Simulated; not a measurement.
**MgO (Periclase): what the settings do to the optical spectrum**

How far do the settings move the optical read-outs of MgO (Periclase)? The cell comes from an older database entry, whose edges can differ from later determinations, mostly by under a per cent.

Main program and level: unnamed code; DFT, PBE, plane-wave PAW, default files, scalar-relativistic, independent-particle optical response without local fields.

Report form: the programs' logs are mostly left out.

The database entry behind the starting cell differs from later determinations by our own check (about 0.1 % long), so it need not match the best structure at ambient conditions.

### Step 1. The structure

Symmetry: Fm-3m, No. 225, cubic system. The conventional cell has a = 4.217 Å, b = 4.217 Å, c = 4.217 Å, α = 90.00°, β = 90.00°, γ = 90.00°. Nearest to Mg lie 6 O at 2.11 Å. O has 6 Mg at 2.11 Å nearest. Farther neighbours and most contacts between anions are not listed.

Coordinates:

```cif
data_structure
_symmetry_space_group_name_H-M 'P 1'
_symmetry_Int_Tables_number 1
_cell_length_a 2.9819
_cell_length_b 2.9819
_cell_length_c 2.9819
_cell_angle_alpha 60.000
_cell_angle_beta 60.000
_cell_angle_gamma 60.000
_cell_volume 18.75
loop_
_atom_site_label
_atom_site_type_symbol
_atom_site_fract_x
_atom_site_fract_y
_atom_site_fract_z
_atom_site_occupancy
Mg1 Mg 0.00000 0.00000 0.00000 1
O2 O 0.50000 0.50000 0.50000 1
```

### Step 2. Spectrum

With the density converged, the vertical transitions are summed over the zone.

input.yaml

```yaml
crystal:
  lattice:
    - [0.0, 2.1085, 2.1085]
    - [2.1085, 0.0, 2.1085]
    - [2.1085, 2.1085, 0.0]
  atoms:
    - { symbol: Mg, position: [0.0, 0.0, 0.0] }
    - { symbol: O, position: [0.5, 0.5, 0.5] }
kpoints:
  mp_grid: { grid: [9, 9, 9] }
scf:
  occupations: { method: fixed }
hamiltonian:
  xc: pbe
  pseudopotentials: { kind: paw }
output:
  optics:
    e_range: [0, 20]
    de: 0.05
    sigma: 0.1
    nscf_kmesh: { grid: [12, 12, 12] }
    bands: { spectra_wanted_up_to: 20 }
```

Started as:

```sh
$ dft run input.yaml --threads 4 --pin off --max-ram 8192MiB --backend cpu --events-out ev --progress --plain --runs-dir out
```

Run time: 4 s. Hardware: 4 threads of Arm Neoverse V1, shared host; peak memory 0.56 GiB; 14 s of CPU time.

Numbers from this step:

- electronic dielectric constant ε∞, mean over x, y and z (by symmetry where fewer were run): 3.262
- absorption onset, first axis (α over 10⁴ cm⁻¹, or the direct gap if that lies higher): 4.709 eV
- main peak of Im epsilon, first axis: 10.99 eV
- least direct gap on the mesh: 4.709 eV
- bands summed: 19
- spectra valid up to: 31.82 eV
- program's estimate of the k-sum error in Im epsilon: 0.05 %
- electrons in the f-sum: 7.083

Im ε, any direction against photon energy; read off at these points:

```
photon energy (eV)  Im ε, any direction
              4.50               1.9e-4
              5.00                0.512
              5.50                0.788
              6.00                0.957
              6.50                 1.10
              7.00                 1.25
              7.50                 1.44
              8.00                 1.79
              8.50                 3.16
              8.65                 3.73
              9.00                 3.42
              9.50                 3.03
             10.00                 2.78
             10.50                 3.15
             11.00                 5.97
             11.50                 4.30
             12.00                 3.24
             12.50                 2.87
             13.00                 2.90
             13.50                 1.84
             14.00                 2.70
             14.50                 2.40
             15.00                 3.61
             15.20                 4.09
             15.50                 3.42
             16.00                 2.55
             16.50                 2.69
             17.00                 2.19
             17.50                 2.24
             18.00                 2.93
             18.50                 1.39
             19.00                0.954
             19.50                0.677
             20.00                0.617
```

### Step 3. Static response with local fields, r2SCAN

Perturbation theory gives the static response with local fields and the functional's kernel, and it needs no empty bands.

This step: DFT, r2SCAN, plane-wave PAW, default files, scalar-relativistic, static field response by perturbation theory with local fields.

input.yaml, the sections that differ from step 2:

```yaml
hamiltonian:
  xc: r2scan
  pseudopotentials: { kind: paw }
dielectric: {}
# crystal, kpoints, scf: as in step 2
# output: removed
```

The job ended after 3.3 s (4 threads; peak memory 0.47 GiB).

This step gave:

| Property | Result |
| --- | --- |
| electronic dielectric constant ε∞, mean over x, y and z (by symmetry where fewer were run) | 3.005 |

ε∞ with local fields:

```
3.00 0.00 0.00
0.00 3.00 0.00
0.00 0.00 3.00
```

Diagonal elements. Born, by row:

```
atom  Z*xx (e)  Z*yy (e)  Z*zz (e)
 Mg1     1.982     1.982     1.982
  O2    -1.982    -1.982    -1.982
```

The ε∞ with local fields is isotropic, 3.01.

### Step 4. Norm-conserving files

Norm-conserving potentials need a higher cutoff and treat the core region otherwise than PAW, so they check the potentials.

This step: DFT, PBE, plane waves, norm-conserving files, scalar-relativistic, independent-particle optical response without local fields.

input.yaml, the sections that differ from step 3:

```yaml
hamiltonian:
  xc: pbe
  pseudopotentials: { kind: nc }
output:
  optics:
    e_range: [0, 20]
    de: 0.05
    sigma: 0.1
    nscf_kmesh: { grid: [12, 12, 12] }
    bands: { spectra_wanted_up_to: 20 }
# crystal, kpoints, scf: as in step 3
# dielectric: removed
```

Run time: 5.2 s. Hardware: 4 threads; peak memory 0.61 GiB; 19 s of CPU time.

Numbers from this step:

* electronic dielectric constant ε∞, mean over x, y and z (by symmetry where fewer were run): 3.262
* absorption onset, first axis (α over 10⁴ cm⁻¹, or the direct gap if that lies higher): 4.714 eV
* least direct gap on the mesh: 4.714 eV
* bands summed: 20
* spectra valid up to: 32.89 eV
* program's estimate of the k-sum error in Im epsilon: 0.07 %
* electrons in the f-sum: 7.384

The Im ε has structure finer than the step of the table below, so its rows give means over 1 eV, whole bins alone (the curve runs from 0 to 20 eV). Peaks (eV: height): base run 8.7: 3.73, 11.0: 5.97, 15.2: 4.09, 18.0: 2.93; norm-conserving files 8.7: 3.72, 11.0: 5.97, 15.2: 4.08, 17.9: 2.94.

The runs together. Im ε against photon energy; means over each step:

```
photon energy (eV)  base run  norm-conserving files
                 4         0                      0
                 5     0.438                  0.434
                 6     0.952                  0.949
                 7      1.25                   1.25
                 8      1.92                   1.93
                 9      3.39                   3.38
                10      2.84                   2.83
                11      5.09                   5.08
                12      3.35                   3.34
                13      2.57                   2.57
                14      2.41                   2.41
                15      3.39                   3.39
                16      2.72                   2.72
                17      2.37                   2.37
                18      2.29                   2.28
                19     0.939                  0.930
```

ε∞ stays at 3.26, the least direct gap stays at 4.71 eV, the onset stays at 4.71 eV and the main peak stays at 11.0 eV, at 1.3 times the base run's time.

### Step 5. Results

```yaml
electronic_dielectric_constant_eps_infinity_mean_over_x_y_and_z_by_symmetry_where_fewer_were_run_independent_particles: 3.26
absorption_onset_first_axis_alpha_over_1e4_cm_minus1_or_the_direct_gap_if_that_lies_higher: 4.71 eV
main_peak_of_im_epsilon_first_axis: 11.0 eV
electronic_dielectric_constant_eps_infinity_mean_over_x_y_and_z_by_symmetry_where_fewer_were_run_static_response_with_local_fields_r2scan: 3.01
```

ε∞ changes by under 1 % in “norm-conserving files”. Absorption passes 10⁴ cm⁻¹ from the direct gap on, 4.71 eV, in the ultraviolet, so the visible is passed. In the base spectrum excitons and phonon-assisted transitions are missing, and so are local fields; PBE gaps are as a rule too small, which pulls the onset down and ε∞ up. In the base run ε includes the program's bounded estimate of what the bands above those summed add.

[Logs are printed without paths, hosts, clocks, repeated set-up lines and the standing remarks that a program may print on its own settings, such as how far it seeks lower states.]

[Hosts, paths, dates, database ids (printed as entryN), source tags and the programs' standing remarks are cut or masked in the printed files.]
